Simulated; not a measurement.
# NaCl (Fm-3m): H_i (bond centre, by Cl), q = 0

Aim: the structure, spin and electronic states of H_i (bond centre, by Cl) in NaCl (Fm-3m) with charge 0. The model is a cell of 54 host atoms with 1 H put in.

Program: an electronic-structure code. Level of theory: plane-wave PAW DFT, PBEsol; relaxation and single points of a defect supercell. Results are calculated unless marked as measured.

This is a report of a sequence of runs, with most program output left out.

## Step 1: Starting point

The cell holds 55 atoms: 27 Na, 27 Cl and 1 H. Its edges and angles: a = 11.883 Å, b = 11.883 Å, c = 11.883 Å, α = 60.0°, β = 60.0°, γ = 60.0°. It derives from NaCl (space group Fm-3m). Nearest the centre at fractional (0.417, 0.583, 0.583): H55 at 0.00 Å, Cl28 at 1.40 Å, Na35 at 1.40 Å, Na51 at 3.13 Å, Na47 at 3.13 Å, Na29 at 3.13 Å, Na33 at 3.13 Å, Cl16 at 3.13 Å.

Known beforehand: the electronic dielectric constant, 2.56, and the static one, 6.02, from a response run on this crystal (DFPT, PBEsol) at that run's own cell.

The cell's shortest repeat is 11.9 Å.

The run is spin-polarised, with the moment locked to 1 μB.

## Step 2: Relaxing the atoms, PBEsol

Random displacements of about 0.05 Å break the site symmetry at the start, so that the relaxation can reach a distorted minimum if there is one. Forces are taken at one point at (¼, ¼, ¼). The electron count is odd, so at least one spin is unpaired; this run locks the moment at 1 μB.

File q0_M1.relax/input.yaml:

```yaml
crystal:
  lattice:
    - [0.0, 8.4028819, 8.4028819]
    - [8.4028819, 0.0, 8.4028819]
    - [8.4028819, 8.4028819, 0.0]
  atoms:
    - { symbol: Na, position: [0.0, 0.0, 0.0] }
    - { symbol: Cl, position: [0.16666667, 0.16666667, 0.16666667] }
    - { symbol: Na, position: [0.0, 0.0, 0.33333333] }
    - { symbol: Cl, position: [0.16666667, 0.16666667, 0.5] }
    - { symbol: Na, position: [0.0, 0.0, 0.66666667] }
    - { symbol: Cl, position: [0.16666667, 0.16666667, 0.83333333] }
    - { symbol: Na, position: [0.0, 0.33333333, 0.0] }
    - { symbol: Cl, position: [0.16666667, 0.5, 0.16666667] }
    - { symbol: Na, position: [0.0, 0.33333333, 0.33333333] }
    - { symbol: Cl, position: [0.16666667, 0.5, 0.5] }
    - { symbol: Na, position: [0.0, 0.33333333, 0.66666667] }
    - { symbol: Cl, position: [0.16666667, 0.5, 0.83333333] }
    - { symbol: Na, position: [0.0, 0.66666667, 0.0] }
    - { symbol: Cl, position: [0.16666667, 0.83333333, 0.16666667] }
    - { symbol: Na, position: [0.0, 0.66666667, 0.33333333] }
    - { symbol: Cl, position: [0.16666667, 0.83333333, 0.5] }
    - { symbol: Na, position: [0.0, 0.66666667, 0.66666667] }
    - { symbol: Cl, position: [0.16666667, 0.83333333, 0.83333333] }
    - { symbol: Na, position: [0.33333333, 0.0, 0.0] }
    - { symbol: Cl, position: [0.5, 0.16666667, 0.16666667] }
    - { symbol: Na, position: [0.33333333, 0.0, 0.33333333] }
    - { symbol: Cl, position: [0.5, 0.16666667, 0.5] }
    - { symbol: Na, position: [0.33333333, 0.0, 0.66666667] }
    - { symbol: Cl, position: [0.5, 0.16666667, 0.83333333] }
    - { symbol: Na, position: [0.33333333, 0.33333333, 0.0] }
    - { symbol: Cl, position: [0.5, 0.5, 0.16666667] }
    - { symbol: Na, position: [0.33333333, 0.33333333, 0.33333333] }
    - { symbol: Cl, position: [0.5, 0.5, 0.5] }
    - { symbol: Na, position: [0.33333333, 0.33333333, 0.66666667] }
    - { symbol: Cl, position: [0.5, 0.5, 0.83333333] }
    - { symbol: Na, position: [0.33333333, 0.66666667, 0.0] }
    - { symbol: Cl, position: [0.5, 0.83333333, 0.16666667] }
    - { symbol: Na, position: [0.33333333, 0.66666667, 0.33333333] }
    - { symbol: Cl, position: [0.5, 0.83333333, 0.5] }
    - { symbol: Na, position: [0.33333333, 0.66666667, 0.66666667] }
    - { symbol: Cl, position: [0.5, 0.83333333, 0.83333333] }
    - { symbol: Na, position: [0.66666667, 0.0, 0.0] }
    - { symbol: Cl, position: [0.83333333, 0.16666667, 0.16666667] }
    - { symbol: Na, position: [0.66666667, 0.0, 0.33333333] }
    - { symbol: Cl, position: [0.83333333, 0.16666667, 0.5] }
    - { symbol: Na, position: [0.66666667, 0.0, 0.66666667] }
    - { symbol: Cl, position: [0.83333333, 0.16666667, 0.83333333] }
    - { symbol: Na, position: [0.66666667, 0.33333333, 0.0] }
    - { symbol: Cl, position: [0.83333333, 0.5, 0.16666667] }
    - { symbol: Na, position: [0.66666667, 0.33333333, 0.33333333] }
    - { symbol: Cl, position: [0.83333333, 0.5, 0.5] }
    - { symbol: Na, position: [0.66666667, 0.33333333, 0.66666667] }
    - { symbol: Cl, position: [0.83333333, 0.5, 0.83333333] }
    - { symbol: Na, position: [0.66666667, 0.66666667, 0.0] }
    - { symbol: Cl, position: [0.83333333, 0.83333333, 0.16666667] }
    - { symbol: Na, position: [0.66666667, 0.66666667, 0.33333333] }
    - { symbol: Cl, position: [0.83333333, 0.83333333, 0.5] }
    - { symbol: Na, position: [0.66666667, 0.66666667, 0.66666667] }
    - { symbol: Cl, position: [0.83333333, 0.83333333, 0.83333333] }
    - { symbol: H, position: [0.416667, 0.583333, 0.583333] }
  host:
    repeats: [3, 3, 3]
    atoms:
      - { symbol: Na, position: [0.0, 0.0, 0.0] }
      - { symbol: Cl, position: [0.5, 0.5, 0.5] }
basis:
  ecutwfc: 420
  xc_grid: 2
hamiltonian:
  xc: pbesol
  pseudopotentials: { kind: paw, paw: { folder: soft_1 }, xc_functional: pbe }
kpoints:
  mp_grid: { grid: [1, 1, 1], shift: [0.25, 0.25, 0.25] }
magnetization:
  spin_polarized: true
  initial_magnetization: 1
  spin_locking: { lock_magnetization: hard }
scf:
  occupations: { method: fixed }
  max_iter: 80
output:
  forces: true
  charged_corrections:
    epsilon: 2.56
    static_epsilon: 6.02
    defect_position: [0.416667, 0.583333, 0.583333]
relax:
  f_tol: 0.02
  max_steps: 80
  random_displacement: { amplitude: 0.05, seed: 5132 }
checkpoint:
  write: "../q0_M1.relax.run"
  compress: false
  write_wavefunctions: true
  write_every: 100000
```

The run is started by

```sh
$ dft run input.yaml --threads 4 --pin off --max-ram 7536MiB --backend cpu --events-out ev --progress --plain --runs-dir out
```

It took 4.1 min on 4 threads of Intel Xeon Platinum 8375C at 2.90GHz (Ice Lake), shared host; peak memory 3.5 GiB; 16 min of CPU time.

Step by step:

```tsv
step	energy less that of the first step (eV)	largest force component (eV/Å)
1	0.0000	6.2655
2	-1.2322	3.5977
3	-2.1042	1.4044
4	-2.3720	0.2002
5	-2.4313	0.1194
6	-2.4641	0.1523
7	-2.5067	0.1426
8	-2.5534	0.1688
9	-2.6161	0.1574
10	-2.6817	0.1798
11	-2.7432	0.1673
12	-2.7972	0.1366
13	-2.8390	0.0999
14	-2.8641	0.0440
15	-2.8680	0.0089
16	-2.8667	0.0283
17	-2.8682	0.0012
```

Relaxation step 16 was tried and not accepted.

The atoms that moved most (Å, from the sites as typed, ahead of the random displacement, the mean shift of all atoms taken out):

```tsv
atom	dx	dy	dz	length
H55	0.003	1.379	1.379	1.950
Cl28	-0.051	-0.077	-0.077	0.120
Cl30	0.050	0.024	-0.077	0.095
Cl34	0.050	-0.077	0.024	0.095
Cl46	-0.051	0.024	0.024	0.061
Na33	-0.004	-0.044	-0.029	0.053
Na29	-0.004	-0.029	-0.044	0.053
Na21	0.004	-0.044	-0.021	0.049
```

The largest force component ends at 0.0012 eV/Å, within the tolerance of 0.02 eV/Å. The energy fell by 2.87 eV, counted from the randomly displaced start.

Neighbours of H55 at the end:

```tsv
atom	distance (Å)
Na53	2.423
Na51	2.430
Na47	2.430
Na35	2.431
Cl46	2.510
Cl34	2.511
Cl30	2.512
Cl28	2.521
```

## Step 3: Single point on the relaxed structure

The relaxed structure is kept and the sampling changed to a 2×2×2 shifted mesh. This run also reports how far each state near the gap is spread, and the spin density at the nuclei.

The sampling is now a 2×2×2 shifted mesh.

File q0_M1.point/input.yaml:

```yaml
crystal:
  checkpoint: "../q0_M1.relax.run"
  host: checkpoint
basis:
  ecutwfc: 420
  xc_grid: 2
hamiltonian:
  xc: pbesol
  pseudopotentials: { kind: paw, paw: { folder: soft_1 }, xc_functional: pbe }
kpoints:
  mp_grid: { grid: [2, 2, 2], shift: [0.5, 0.5, 0.5] }
magnetization:
  spin_polarized: true
  initial_magnetization: 1
  spin_locking: { lock_magnetization: hard }
scf:
  occupations: { method: fermi_dirac, width: 0.01 }
  max_iter: 80
output:
  forces: true
  eigenvalues: true
  charged_corrections:
    epsilon: 2.56
    static_epsilon: 6.02
    defect_position: [0.416667, 0.583333, 0.583333]
  eigenstates: { localisation: true }
  populations: true
  efg: {}
checkpoint:
  read: "../q0_M1.relax.run"
  write: "../q0_M1.point.run"
  compress: false
  write_wavefunctions: false
  write_every: 100000
```

The job ended after 87 s (4 threads; peak memory 5.9 GiB; 5.6 min of CPU time).

Under PBEsol at a 2×2×2 shifted mesh the largest force component on this structure is 0.01 eV/Å.

From eigenstates.tsv, first k-point; energies on the run's zero. The participation number counts the atoms that a state is spread over, of 55; bands count from 0.

```tsv
spin	band	energy (eV)	occupation	participation	largest share on	share
down	210	0.938	1.00	22.5	Cl4	0.07
down	211	0.968	1.00	30.8	Cl22	0.04
down	212	1.014	1.00	29.7	Cl10	0.05
down	213	1.014	1.00	29.7	Cl26	0.05
down	214	1.138	1.00	29.8	Cl4	0.04
down	215	1.138	1.00	29.8	Cl20	0.04
down	216	4.840	0.00	2.9	H55	0.57
down	217	6.548	0.00	53.1	H55	0.03
down	218	7.703	0.00	53.6	Na5	0.02
down	219	8.148	0.00	51.4	Na35	0.03
down	220	8.148	0.00	51.4	Na47	0.03
up	211	0.959	1.00	30.0	Cl54	0.05
up	212	1.007	1.00	29.0	Cl20	0.05
up	213	1.007	1.00	29.0	Cl4	0.05
up	214	1.130	1.00	29.7	Cl10	0.04
up	215	1.130	1.00	29.7	Cl26	0.04
up	216	2.888	1.00	3.7	H55	0.47
up	217	6.496	0.00	53.3	Na3	0.02
up	218	7.691	0.00	53.8	Na5	0.02
up	219	8.141	0.00	51.4	Cl46	0.03
up	220	8.141	0.00	51.4	Cl34	0.03
up	221	8.194	0.00	49.5	Cl2	0.04
```

Under PBEsol at the first k-point of a 2×2×2 shifted mesh, the highest filled state is spin up, spread over 4 of 55 atoms, and the lowest empty one, 1.95 eV above it, is spin down, spread over 3 of 55 atoms.

Löwdin populations of the atoms near the centre, and their excess over far atoms of the same element, which can also hold differences between inequivalent host sites (the log counts sites from 0):

```tsv
atom	distance from the centre (Å)	electrons	excess
Na35	1.39	8.311	-0.003
Cl28	1.46	7.618	-0.030
H55	1.96	1.125	-
Na47	3.12	8.311	-0.003
Na51	3.12	8.311	-0.003
Cl12	3.14	7.647	0.000
Cl16	3.15	7.647	0.000
Na29	3.17	8.314	0.001
```

The largest moments in the atoms' spheres: H55 0.62, Cl46 0.06, Cl34 0.06, Cl30 0.06, Cl28 0.06, Cl4 0.00 μB.

Contact couplings A = (2/3) μ0 ge μB gN μN ρs / (2S h), for each element's most abundant magnetic isotope:

```tsv
atom	isotope	distance from the centre (Å)	contact spin density (e/Å³)	A (MHz)
H55	1H	1.96	1.79	1187.2
Cl46	35Cl	4.26	0.642	41.7
Cl34	35Cl	3.18	0.640	41.6
Cl30	35Cl	3.18	0.639	41.5
Cl28	35Cl	1.46	0.623	40.5
Na9	23Na	5.78	0.00734	1.3
Na21	23Na	4.22	0.00731	1.3
Na25	23Na	4.21	0.00731	1.3
Na11	23Na	6.41	0.00715	1.3
Na15	23Na	6.41	0.00715	1.3
```

## Step 4: One more run at this charge

The first relaxation is repeated from another random start, with a change in its input.

File q0_M1.try0/input.yaml:

```yaml
crystal:
  lattice:
    - [0.0, 8.4028819, 8.4028819]
    - [8.4028819, 0.0, 8.4028819]
    - [8.4028819, 8.4028819, 0.0]
  atoms:
    - { symbol: Na, position: [0.0, 0.0, 0.0] }
    - { symbol: Cl, position: [0.16666667, 0.16666667, 0.16666667] }
[... 9 atom lines left out ...]
    - { symbol: Cl, position: [0.16666667, 0.5, 0.83333333] }
[... 3 atom lines left out ...]
    - { symbol: Cl, position: [0.16666667, 0.83333333, 0.5] }
[... 11 atom lines left out ...]
    - { symbol: Cl, position: [0.5, 0.5, 0.5] }
    - { symbol: Na, position: [0.33333333, 0.33333333, 0.66666667] }
    - { symbol: Cl, position: [0.5, 0.5, 0.83333333] }
[... 2 atom lines left out ...]
    - { symbol: Na, position: [0.33333333, 0.66666667, 0.33333333] }
    - { symbol: Cl, position: [0.5, 0.83333333, 0.5] }
    - { symbol: Na, position: [0.33333333, 0.66666667, 0.66666667] }
[... 9 atom lines left out ...]
    - { symbol: Na, position: [0.66666667, 0.33333333, 0.33333333] }
[... 1 atom line left out ...]
    - { symbol: Na, position: [0.66666667, 0.33333333, 0.66666667] }
[... 3 atom lines left out ...]
    - { symbol: Na, position: [0.66666667, 0.66666667, 0.33333333] }
[... 3 atom lines left out ...]
    - { symbol: H, position: [0.416667, 0.583333, 0.583333] }
  host:
    repeats: [3, 3, 3]
    atoms:
      - { symbol: Na, position: [0.0, 0.0, 0.0] }
      - { symbol: Cl, position: [0.5, 0.5, 0.5] }
basis:
  ecutwfc: 420
  xc_grid: 2
hamiltonian:
  xc: pbesol
  pseudopotentials: { kind: paw, paw: { folder: soft_1 }, xc_functional: pbe }
kpoints:
  mp_grid: { grid: [1, 1, 1], shift: [0.25, 0.25, 0.25] }
magnetization:
  spin_polarized: true
  initial_magnetization: 1
  spin_locking: { lock_magnetization: hard }
scf:
  occupations: { method: fixed }
  max_iter: 80
output:
  forces: true
  charged_corrections:
    epsilon: 2.56
    static_epsilon: 6.02
    defect_position: [0.416667, 0.583333, 0.583333]
relax:
  f_tol: 0.05
  max_steps: 40
  random_displacement: { amplitude: 0.05, seed: 5231 }
```

Elapsed: 3.5 min, on 4 threads; peak memory 3.2 GiB.

What was changed: loose forces. The energy moves by 1.2 meV alone, so this change doesn't matter here.

From the caveats of place-levels on the PBEsol run of this state at a 2×2×2 shifted mesh, each cut to its opening words:

- charge 0 (1 μB): its alignment with the host at atomic sites is doubtful: the cell is too small to show whether the defect's potential has decayed: take a larger one
- charge 0 (1 μB): flagged: stability check not made

## Step 5: What came out

```json
{
 "charge": "0",
 "total moment": "1.00 μB, locked in the input",
 "energy gained in the first finished relaxation of this state as set up": "2.87 eV, from the start as set up",
 "largest displacement from the places given at the start": "1.95 Å",
 "neighbours of H55": "Na 2.42, Na 2.43, Na 2.43, Na 2.43, Cl 2.51, Cl 2.51, Cl 2.51, Cl 2.52 Å",
 "highest filled state at the first k-point": "spin up, spread over 4 of 55 atoms",
 "lowest empty state at the first k-point": "1.95 eV above it, spin down, spread over 3 of 55 atoms",
 "largest moment in an atom's sphere": "0.62 μB on H55",
 "largest contact hyperfine coupling": "1187 MHz (1H, H55)"
}
```

In words: At charge 0 the cell relaxes by 2.87 eV from its start (a figure that depends in part on that start) in its first finished relaxation; after the last one (PBEsol) atoms stand up to 1.95 Å from the places given at the start; at the first k-point the highest filled state is spread over 4 of 55 atoms and the lowest empty one lies 1.95 eV above it. place-levels (PBEsol) holds charge 0 at 1 μB, and puts (+1/0) at 3.46 eV (no change of the lowest state) and (0/−1) at 3.40 eV (no change of the lowest state) above the valence top, with a gap of 5.01 eV. The energy fell by 2.868 eV from the randomly displaced start; against the sites as typed, H55 ends farthest off, by 1.95 Å, once the mean shift is taken out. H55 ends 1.96 Å from where it was put, so the defect's name tells the start alone. Keep in mind: PBEsol makes the gap too small and tends to spread out bound carriers.

[Logs are printed without paths, hosts, clocks, repeated set-up lines and the standing remarks that a program may print on its own settings, such as how far it seeks lower states.]

[Hosts, paths, dates, database ids (printed as entryN), source tags and the programs' standing remarks are cut or masked in the printed files.]

[A defect's name tells the site on which it was built; relaxed atoms can leave that site.]

[For some hosts the program warned that the k-mesh of the response run may be too coarse for force constants and the static dielectric constant; such warnings are not shown here.]
